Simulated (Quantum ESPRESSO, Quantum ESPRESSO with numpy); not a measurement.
# Band extrema and thermoelectric coefficients of NaYS2, part 4 of 4

Aim: where do the bands of NaYS2 have their extrema, how heavy are electrons and holes, and what Seebeck coefficient follows?

Quantum ESPRESSO 7.5; DFT LDA, scalar-relativistic, plane waves, PseudoDojo norm-conserving pseudopotentials.

So far, gap on the ground-state mesh (eV): step 2 (a first look on a coarse mesh) 2.10; step 3 (ground state) 2.13.

## 6. Curvature at the band edges

The curvature is taken from levels at small steps around each extremum, in 13 directions and at two step lengths.

File bands.in:

```
 &control
  verbosity = 'high'
    calculation='bands',
    prefix='x',
    outdir='./tmp',
    pseudo_dir='./pseudo',
 /
 &system
  nbnd = 26
    ibrav=0,
    nat=4,
    ntyp=3,
    ecutwfc=88.0,
    occupations='fixed',
 /
 &electrons
  diago_full_acc = .true.
  diago_thr_init = 1.0d-9
    conv_thr=1.0d-12,
    mixing_beta=0.7,
    electron_maxstep=100,
 /
ATOMIC_SPECIES
 Na     22.9898  Na.upf
 Y      88.9058  Y.upf
 S      32.0600  S.upf
CELL_PARAMETERS angstrom
     1.980199998    1.143269002    6.622333000
    -1.980199998    1.143269002    6.622333000
     0.000000000   -2.286538004    6.622333000
ATOMIC_POSITIONS crystal
 Na     0.000000000   0.000000000   0.000000000
 Y      0.500000000   0.500000000   0.500000000
 S      0.242600000   0.242600000   0.242600000
 S      0.757400000   0.757400000   0.757400000
K_POINTS crystal
 106
   0.000000000 -0.500000000 -0.500000000 1
   0.012606345 -0.512606345 -0.500000000 1
   0.007278277 -0.492721723 -0.514556553 1
   0.042159081 -0.457840919 -0.457840919 1
   0.014060551 -0.503767513 -0.510293037 1
   0.003767513 -0.514060551 -0.489706963 1
   0.038725004 -0.479103060 -0.470189028 1
  -0.020896940 -0.538725004 -0.529810972 1
      [... 98 more points cut here ...]
```

The run is started by

```sh
> OMP_NUM_THREADS=1 mpirun -n 4 pw.x -nk 4 -in bands.in > bands.out
```

What it wrote:

```text
[banner, memory and clock lines left out]
Program PWSCF v.7.5

     Atomic positions and unit cell read from directory:
     ./tmp/x.save/

     Message from routine setup:
     using ibrav=0 with symmetry is DISCOURAGED, use correct ibrav instead

     G-vector sticks info

     bravais-lattice index     =            0
     lattice parameter (alat)  =      13.2394  a.u.
     unit-cell volume          =     607.0387 (a.u.)^3
     number of atoms/cell      =            4
     number of atomic types    =            3
     number of electrons       =        32.00
     number of Kohn-Sham states=           26
     kinetic-energy cutoff     =      88.0000  Ry
     charge density cutoff     =     352.0000  Ry
     Exchange-correlation= SLA  PW   NOGX NOGC
                           (   1   4   0   0   0   0   0)

     celldm(1)=  13.239356  celldm(2)=   0.000000  celldm(3)=   0.000000
     celldm(4)=   0.000000  celldm(5)=   0.000000  celldm(6)=   0.000000

     crystal axes: (cart. coord. in units of alat)
               a(1) = (   0.282645   0.163185   0.945242 )
               a(2) = (  -0.282645   0.163185   0.945242 )
               a(3) = (   0.000000  -0.326370   0.945242 )

     reciprocal axes: (cart. coord. in units 2 pi/alat)
               b(1) = (  1.769004  1.021335  0.352643 )
               b(2) = ( -1.769004  1.021335  0.352643 )
               b(3) = (  0.000000 -2.042670  0.352643 )

     PseudoPot. # 1 for Na read from file:
     ./pseudo/Na.upf
     Pseudo is Norm-conserving, Zval =  9.0
     Using radial grid of 1968 points,  4 beta functions with:
                l(1) =   0
                l(2) =   0
                l(3) =   1
                l(4) =   1

     PseudoPot. # 2 for Y  read from file:
     ./pseudo/Y.upf
     Pseudo is Norm-conserving + core correction, Zval = 11.0
     Using radial grid of 1724 points,  6 beta functions with:
                l(1) =   0
                l(2) =   0
                l(3) =   1
                l(4) =   1
                l(5) =   2
                l(6) =   2

     PseudoPot. # 3 for S  read from file:
     ./pseudo/S.upf
     Pseudo is Norm-conserving + core correction, Zval =  6.0
     Using radial grid of 1132 points,  6 beta functions with:
                l(1) =   0
                l(2) =   0
                l(3) =   1
                l(4) =   1
                l(5) =   2
                l(6) =   2

     atomic species   valence    mass     pseudopotential
     Na                9.00    22.98980     Na( 1.00)
     Y                11.00    88.90580     Y ( 1.00)
     S                 6.00    32.06000     S ( 1.00)

     12 Sym. Ops., with inversion, found

   Cartesian axes

     site n.     atom                  positions (alat units)
         1        Na     tau(   1) = (   0.0000000   0.0000000   0.0000000  )
         2        Y      tau(   2) = (   0.0000000   0.0000000   1.4178631  )
         3        S      tau(   3) = (   0.0000000  -0.0000000   0.6879472  )
         4        S      tau(   4) = (  -0.0000000  -0.0000000   2.1477790  )

   Crystallographic axes

     site n.     atom                  positions (cryst. coord.)
         1        Na     tau(   1) = (  0.0000000  0.0000000  0.0000000  )
         2        Y      tau(   2) = (  0.5000000  0.5000000  0.5000000  )
         3        S      tau(   3) = (  0.2426000  0.2426000  0.2426000  )
         4        S      tau(   4) = (  0.7574000  0.7574000  0.7574000  )

     number of k points=   106
                       cart. coord. in units 2pi/alat
        k(    1) = (   0.8845022   0.5106676  -0.3526434), wk =   0.0188679
        k(    2) = (   0.9291036   0.5106676  -0.3526434), wk =   0.0188679
        k(    3) = (   0.8845022   0.5552690  -0.3526434), wk =   0.0188679
        k(    4) = (   0.8845022   0.5106676  -0.3080420), wk =   0.0188679
        k(    5) = (   0.9160402   0.5422055  -0.3526434), wk =   0.0188679
        k(    6) = (   0.9160402   0.4791297  -0.3526434), wk =   0.0188679
        [...]

                       cryst. coord.
        k(    1) = (  -0.0000000  -0.5000000  -0.5000000), wk =   0.0188679
        k(    2) = (   0.0126063  -0.5126063  -0.5000000), wk =   0.0188679
        k(    3) = (   0.0072783  -0.4927217  -0.5145566), wk =   0.0188679
        k(    4) = (   0.0421591  -0.4578409  -0.4578409), wk =   0.0188679
        k(    5) = (   0.0140606  -0.5037675  -0.5102930), wk =   0.0188679
        k(    6) = (   0.0037675  -0.5140606  -0.4897070), wk =   0.0188679
        [...]

     Dense  grid:    67803 G-vectors     FFT dimensions: (  80,  80,  80)

     Dynamical RAM for                 wfc:       3.36 MB

     Dynamical RAM for     wfc (w. buffer):       3.36 MB

     Dynamical RAM for           str. fact:       3.10 MB

     Dynamical RAM for           local pot:       0.00 MB

     Dynamical RAM for          nlocal pot:       8.01 MB

     Dynamical RAM for                qrad:       4.52 MB

     Dynamical RAM for          rho,v,vnew:      14.82 MB

     Dynamical RAM for           G-vectors:       4.40 MB

     Dynamical RAM for          h,s,v(r/c):       0.12 MB

     Dynamical RAM for          <psi|beta>:       0.02 MB

     Dynamical RAM for                 psi:       6.71 MB

     Dynamical RAM for                hpsi:       6.71 MB

     Dynamical RAM for      wfcinit/wfcrot:       6.73 MB

     The potential is recalculated from file :
     ./tmp/x.save/charge-density

     Starting wfcs are   23 randomized atomic wfcs +    3 random wfcs

     Band Structure Calculation
     Davidson diagonalization with overlap

     Computing kpt #:     1  of    27 on this pool

     Computing kpt #:     2  of    27 on this pool

     Computing kpt #:     3  of    27 on this pool

     Computing kpt #:     4  of    27 on this pool

     Computing kpt #:     5  of    27 on this pool

     Computing kpt #:     6  of    27 on this pool

     Computing kpt #:     7  of    27 on this pool

     Computing kpt #:     8  of    27 on this pool

     Computing kpt #:     9  of    27 on this pool

     Computing kpt #:    10  of    27 on this pool

     Computing kpt #:    11  of    27 on this pool

     Computing kpt #:    12  of    27 on this pool

     Computing kpt #:    13  of    27 on this pool

     Computing kpt #:    14  of    27 on this pool

     Computing kpt #:    15  of    27 on this pool

     Computing kpt #:    16  of    27 on this pool

[...]
Computing kpt #:    20  of    27 on this pool

     Computing kpt #:    21  of    27 on this pool

     Computing kpt #:    22  of    27 on this pool

     Computing kpt #:    23  of    27 on this pool

     Computing kpt #:    24  of    27 on this pool

     Computing kpt #:    25  of    27 on this pool

     Computing kpt #:    26  of    27 on this pool

     Computing kpt #:    27  of    27 on this pool

     ethr =  1.00E-09,  avg # of iterations = 26.6

     End of band structure calculation

          k = 0.8845 0.5107-0.3526 (  8474 PWs)   bands (ev):

   -44.3100 -35.7446 -16.8360 -16.8213 -16.8207 -15.9748 -15.8261 -15.7778
    -5.3381  -5.0213   2.0721   3.1503   4.0352   4.2116   4.6256   4.6743
     7.6019  10.5671  10.5706  10.7023  11.1519  12.0192  12.9022  13.8448
    14.1415  14.8432

          k = 0.9291 0.5107-0.3526 (  8475 PWs)   bands (ev):

   -44.3100 -35.7446 -16.8360 -16.8213 -16.8207 -15.9738 -15.8263 -15.7779
    -5.3373  -5.0247   2.0812   3.1473   4.0336   4.2112   4.6285   4.6698
     7.6116  10.4580  10.6347  10.7349  11.1704  12.0122  12.8549  13.8896
    14.1562  14.8407

          k = 0.8845 0.5553-0.3526 (  8477 PWs)   bands (ev):

   -44.3100 -35.7446 -16.8360 -16.8213 -16.8207 -15.9741 -15.8261 -15.7785
    -5.3365  -5.0230   2.0791   3.1499   4.0287   4.2122   4.6305   4.6588
     7.6175  10.4734  10.5906  10.7775  11.1614  12.0121  12.8760  13.8743
    14.1479  14.8467

          k = 0.8845 0.5107-0.3080 (  8468 PWs)   bands (ev):

   -44.3100 -35.7446 -16.8360 -16.8213 -16.8207 -15.9748 -15.8261 -15.7778
    -5.3386  -5.0207   2.0762   3.1514   4.0332   4.2037   4.6198   4.6769
     7.6110  10.5575  10.5924  10.7020  11.1623  12.0121  12.9005  13.8280
    14.1589  14.8118

     [... levels at further points cut ...]
          k = 0.0193-0.0193-0.0193 (  8463 PWs)   bands (ev):

   -44.3107 -35.7590 -16.8271 -16.8163 -16.8163 -15.8891 -15.7275 -15.7272
    -6.0131  -5.0549   2.1288   3.8699   3.8738   5.3396   5.4876   5.4944
     8.8519   8.8570   9.2757   9.3908  10.7660  11.2365  11.2542  14.2784
    14.2960  14.6500

     XML data file, pseudopotentials, collected wavefunctions
```

It took 1.7 min on 4 MPI ranks of Arm Neoverse V2, shared host; peak memory 0.1 GiB; 6.9 min of CPU time.

This step gave:

```yaml
gap: 2.104 eV
least_direct_gap_at_the_extrema: 2.928 eV
```

Principal masses from central differences at 0.008 and 0.03 1/Å; none where several bands meet, where no mass tensor could be fitted or where the gap at the point is too small for a parabola; 0.04 and 0.08 1/Å away from Γ, extrapolated to zero step, since the plane-wave count jumps with k. Band extrema:

```csv
band,point,k1,k2,k3,valleys in the zone,degeneracy,E - E_VBM (eV),direct gap there (eV),m1 (m_e),m2 (m_e),m3 (m_e),DOS mass of one valley (m_e),conductivity mass (m_e),non-parabolicity (1/eV)
conduction,F,0,-0.5,0.5,3,1,2.104,2.928,0.329,0.478,1.94,0.673,0.531,-
valence,Γ,0,0,0,1,2,0,3.355,-,-,-,-,-,-
```

Cartesian directions of the cell. Directional masses, by row:

```csv
band,point,branch from the edge,offset from the edge (eV),m along 100 (m_e),m along 010 (m_e),m along 001 (m_e),m along 110 (m_e),m along 101 (m_e),m along 011 (m_e),m along 111 (m_e)
conduction,F,1,0,0.63,0.391,0.665,0.811,1.13,0.606,1.59
valence,Γ,1,0,0.923,0.923,3.2,0.923,1.44,1.62,1.14
valence,Γ,2,0,0.235,0.235,3.2,0.235,0.437,0.423,0.346
```

Band alignment, in eV, zero at the valence-band maximum:

```csv
,energy (eV)
conduction F,2.10
valence Γ,0.00
valence Γ,0.00
```

The refined gap is 2.104 eV, 30 meV under the value on the ground-state mesh, which misses an extremum.

## 7. Boltzmann transport at constant relaxation time

Boltzmann transport with one relaxation time: doping only moves the chemical potential, and τ drops out of the Seebeck and Hall coefficients.

This step: DFT LDA, scalar-relativistic, plane waves, PseudoDojo norm-conserving pseudopotentials (Quantum ESPRESSO with numpy post-processing).

This step gave:

* hole density-of-states mass at 300 K: 1.92 m_e, all valleys
* electron density-of-states mass at 300 K: 1.46 m_e, all valleys; rough where light
* gap used: 2.104 eV

Rigid bands, constant relaxation time; rows that the mesh does not resolve are left out; y agrees with x. Transport, by row, the first 40 of 48 rows:

```csv
T (K),"doping (cm^-3, + holes)",mu - E_VBM (eV),S x (uV/K),S z (uV/K),sigma/tau x (1/(Ω m s)),sigma/tau z (1/(Ω m s)),kappa_e/tau x (W/(m K s)),kappa_e/tau z (W/(m K s)),S² sigma/tau x (W/(m K² s)),S² sigma/tau z (W/(m K² s)),"R_H, B along z (cm³/C)",Lorenz number (1e-8 V²/K²),conductivity mass (m_e),minority/majority carriers,mean S with tau ~ 1/DOS (uV/K)
300,-1.00e21,2.341,-45,-40.4,4.95e19,3.11e19,3.54e14,2.16e14,1.00e11,5.07e10,-0.00461,2.37,0.65,3.10e-41,-20.1
300,-3.00e20,2.211,-88.3,-86.1,1.65e19,1.09e19,1.08e14,7.01e13,1.29e11,8.07e10,-0.0159,2.17,0.577,1.60e-38,-55.9
300,-1.00e20,2.146,-156,-153.6,5.73e18,3.83e18,3.39e13,2.24e13,1.39e11,9.05e10,-0.0474,1.97,0.553,5.90e-37,-117.8
300,-3.00e19,2.101,-248.6,-246.2,1.74e18,1.18e18,9.73e12,6.46e12,1.08e11,7.12e10,-0.156,1.86,0.545,1.10e-35,-206.2
300,-1.00e19,2.068,-340,-337.5,5.82e17,3.94e17,3.19e12,2.12e12,6.73e10,4.49e10,-0.466,1.82,0.542,1.20e-34,-295.9
300,-3.00e18,2.036,-442.5,-440.1,1.75e17,1.18e17,9.50e11,6.32e11,3.43e10,2.29e10,-1.55,1.8,0.541,1.40e-33,-397.8
300,-1.00e18,2.007,-536.9,-534.4,5.83e16,3.95e16,3.16e11,2.10e11,1.68e10,1.13e10,-4.65,1.8,0.541,1.30e-32,-492
300,-1.00e17,1.947,-735.1,-732.7,5.83e15,3.95e15,3.16e10,2.10e10,3.15e9,2.12e9,-46.5,1.8,0.541,1.30e-30,-690.2
300,1.00e17,0.1682,780.9,841.2,3.54e15,1.14e15,2.18e10,9.14e9,2.16e9,8.09e8,88.7,2.13,1.03,1.30e-30,698
300,1.00e18,0.1086,582.7,643,3.54e16,1.14e16,2.18e11,9.14e10,1.20e10,4.73e9,8.88,2.13,1.03,1.30e-32,499.8
300,3.00e18,0.08,488.5,548.8,1.06e17,3.44e16,6.52e11,2.74e11,2.53e10,1.03e10,2.97,2.14,1.03,1.40e-33,405.6
300,1.00e19,0.0481,386.5,446.9,3.50e17,1.15e17,2.16e12,9.09e11,5.23e10,2.29e10,0.896,2.14,1.04,1.30e-34,303.6
300,3.00e19,0.0178,296.8,357,1.03e18,3.46e17,6.42e12,2.69e12,9.03e10,4.42e10,0.304,2.16,1.06,1.30e-35,213.9
300,1.00e20,-0.0195,208.1,266.5,3.18e18,1.18e18,2.05e13,8.58e12,1.38e11,8.41e10,0.0966,2.19,1.12,9.20e-37,126.7
300,3.00e20,-0.0614,144.6,191.2,8.34e18,3.81e18,5.47e13,2.34e13,1.74e11,1.39e11,0.0356,2.16,1.24,6.00e-38,76.8
300,1.00e21,-0.1286,86.2,96.8,2.39e19,1.45e19,1.51e14,7.97e13,1.78e11,1.36e11,0.0112,2.04,1.36,1.30e-39,68.2
600,-1.00e21,2.329,-89.4,-75.8,4.88e19,2.96e19,6.69e14,3.54e14,3.89e11,1.70e11,-0.00461,2.22,0.665,7.20e-21,-45.2
600,-3.00e20,2.19,-156.1,-148.9,1.58e19,1.02e19,1.95e14,1.14e14,3.86e11,2.26e11,-0.0158,2,0.605,3.60e-19,-107.8
600,-1.00e20,2.106,-237.8,-231.8,5.44e18,3.56e18,6.29e13,3.77e13,3.08e11,1.91e11,-0.0474,1.89,0.585,5.40e-18,-187.6
600,-3.00e19,2.034,-336.7,-331.1,1.65e18,1.08e18,1.85e13,1.12e13,1.87e11,1.19e11,-0.158,1.84,0.578,7.30e-17,-285.6
600,-1.00e19,1.975,-430,-424.5,5.52e17,3.63e17,6.15e12,3.73e12,1.02e11,6.55e10,-0.473,1.82,0.576,6.90e-16,-378.5
600,-3.00e18,1.911,-533.3,-527.8,1.66e17,1.09e17,1.84e12,1.12e12,4.71e10,3.04e10,-1.58,1.82,0.576,7.80e-15,-481.6
600,-1.00e18,1.855,-627.8,-622.3,5.53e16,3.64e16,6.13e11,3.72e11,2.18e10,1.41e10,-4.73,1.81,0.575,7.10e-14,-576.1
600,-1.00e17,1.735,-826.2,-820.7,5.53e15,3.64e15,6.13e10,3.72e10,3.77e9,2.45e9,-47.3,1.81,0.575,7.10e-12,-774.5
600,1.00e17,0.408,903.8,935.2,2.68e15,1.30e15,2.99e10,1.22e10,2.19e9,1.13e9,104,1.8,1.27,7.10e-12,827.5
600,1.00e18,0.2889,705.5,736.8,2.68e16,1.30e16,2.99e11,1.22e11,1.33e10,7.04e9,10.4,1.8,1.27,7.10e-14,629.2
600,3.00e18,0.232,610.9,642.2,8.04e16,3.89e16,8.95e11,3.66e11,3.00e10,1.60e10,3.48,1.8,1.27,7.90e-15,534.7
600,1.00e19,0.1694,507.6,538.5,2.68e17,1.30e17,2.98e12,1.22e12,6.89e10,3.76e10,1.05,1.8,1.27,7.00e-16,431.7
600,3.00e19,0.1116,414.1,444.1,7.98e17,3.90e17,8.89e12,3.65e12,1.37e11,7.70e10,0.35,1.8,1.28,7.70e-17,339.2
600,1.00e20,0.0461,314.1,341.1,2.61e18,1.31e18,2.91e13,1.21e13,2.58e11,1.52e11,0.106,1.8,1.29,6.50e-18,242.7
600,3.00e20,-0.0196,228.2,247.6,7.51e18,3.99e18,8.42e13,3.62e13,3.91e11,2.45e11,0.0358,1.79,1.33,6.10e-19,166.2
600,1.00e21,-0.111,142.5,144.3,2.32e19,1.35e19,2.68e14,1.27e14,4.70e11,2.81e11,0.0107,1.84,1.41,3.10e-20,100.7
900,-1.00e21,2.309,-128.8,-103.3,4.79e19,2.73e19,9.45e14,4.10e14,7.95e11,2.91e11,-0.00457,2.08,0.687,6.70e-14,-72
900,-3.00e20,2.153,-207.3,-190.2,1.52e19,9.36e18,2.80e14,1.35e14,6.55e11,3.38e11,-0.0156,1.94,0.637,1.70e-12,-148.5
900,-1.00e20,2.047,-293.7,-278.7,5.18e18,3.25e18,9.20e13,4.55e13,4.47e11,2.52e11,-0.0471,1.87,0.621,2.00e-11,-234.2
900,-3.00e19,1.946,-394.4,-380.1,1.57e18,9.88e17,2.74e13,1.37e13,2.44e11,1.43e11,-0.157,1.85,0.615,2.40e-10,-334.7
900,-1.00e19,1.859,-488.2,-474.1,5.24e17,3.31e17,9.11e12,4.57e12,1.25e11,7.43e10,-0.471,1.84,0.613,2.20e-9,-428.4
900,-3.00e18,1.765,-591.6,-577.6,1.57e17,9.94e16,2.73e12,1.37e12,5.51e10,3.31e10,-1.57,1.83,0.613,2.50e-8,-531.8
900,-1.00e18,1.679,-686.2,-672.2,5.24e16,3.31e16,9.11e11,4.57e11,2.47e10,1.50e10,-4.71,1.83,0.613,2.20e-7,-626.4
900,-1.00e17,1.501,-884.5,-870.6,5.24e15,3.31e15,9.14e10,4.59e10,4.10e9,2.51e9,-47.1,1.84,0.612,2.30e-5,-824.8
```

Mean of the diagonal. Seebeck coefficient against p-type doping:

```csv
p-type doping (cm^-3),300 K (μV/K),600 K (μV/K),900 K (μV/K)
1.0e17,801,914,966
1.0e18,603,716,768
3.0e18,509,621,673
1.0e19,407,518,570
3.0e19,317,424,475
1.0e20,228,323,372
3.0e20,160,235,280
1.0e21,89.7,143,183
```

The density of states has structure finer than the step of the table below, so its rows give means over 0.2 eV, whole bins alone (the curve runs from -1.5 to 3.6 eV). Peaks (eV: height): -1.26: 8.35, -0.82: 6.17, 3.30: 3.08, 3.50: 2.95.

Table of density of states by energy, zero at the valence-band maximum; means over each step:

energy (eV), density of states (states/eV/cell) and a bar:
```
     -1.4        5.7 ##############################
     -1.2        4.9 ##########################
     -1.0        3.9 #####################
     -0.8        5.0 ##########################
     -0.6        3.6 ###################
     -0.4        2.6 ##############
     -0.2        1.5 ########
      0.0        0.2 #
      0.2        0.0 
      0.4        0.0 
      0.6        0.0 
      0.8        0.0 
      1.0        0.0 
      1.2        0.0 
      1.4        0.0 
      1.6        0.0 
      1.8        0.0 
      2.0        0.0 
      2.2        0.3 ##
      2.4        0.7 ####
      2.6        1.3 #######
      2.8        1.5 ########
      3.0        1.7 #########
      3.2        2.2 ###########
      3.4        2.0 ###########
```

Settings: bands on 12×12×12 points, 1087 star functions (5 a point), sums on 81×81×81; no shift of the gap.

The thermal density-of-states mass of electrons, 1.5 mₑ, agrees with 1.4 mₑ from the curvature and the valley count.

## 8. Outcome

```
gap                                                      : 2.104 eV, indirect
valence-band maximum                                     : Γ
conduction-band minimum                                  : F
electron masses (mₑ)                                     : 0.329, 0.478, 1.94
electron valleys                                         : 3
hole masses along [100], from the top branch down (mₑ)   : 0.923, 0.235
hole masses along [001], from the top branch down (mₑ)   : 3.2, 3.2
Seebeck coefficient at 300 K, n-type 1e19 cm⁻³ (x, y, z) : -340, -340, -338 µV/K
Seebeck coefficient at 300 K, p-type 1e19 cm⁻³ (x, y, z) : 386, 386, 447 µV/K
```

What this shows: NaYS2 has an indirect gap of 2.10 eV at this level, from Γ to F, with conductivity masses of 0.53 mₑ (from the curvature) for electrons and 1.0 mₑ (thermal average) for holes. The conduction valley is strongly anisotropic: its heaviest mass is 5.9 times its lightest. The valence top is 2-fold degenerate, so holes have several branches whose masses depend on direction. At 1e20 cm⁻³ and 300 K the power factor over τ is about equal for electrons and holes. Between 1e17 and 1e18 cm⁻³ the Seebeck coefficient of holes falls by 198 µV/K, the (k/e) ln 10 = 198 µV/K a decade of a non-degenerate gas. Semilocal functionals usually give gaps that are too small, and light masses that are too light along with them. Spin–orbit coupling is left out, which can shift and split bands of the heavier elements.

[Launcher and loader lines and one remark on files are left out of these logs.]

[Logs are printed without paths, hosts, clocks, repeated set-up lines and the standing remarks that a program may print on its own settings, such as how far it seeks lower states.]

[Hosts, paths, dates, database ids (printed as entryN), source tags and the programs' standing remarks are cut or masked in the printed files.]
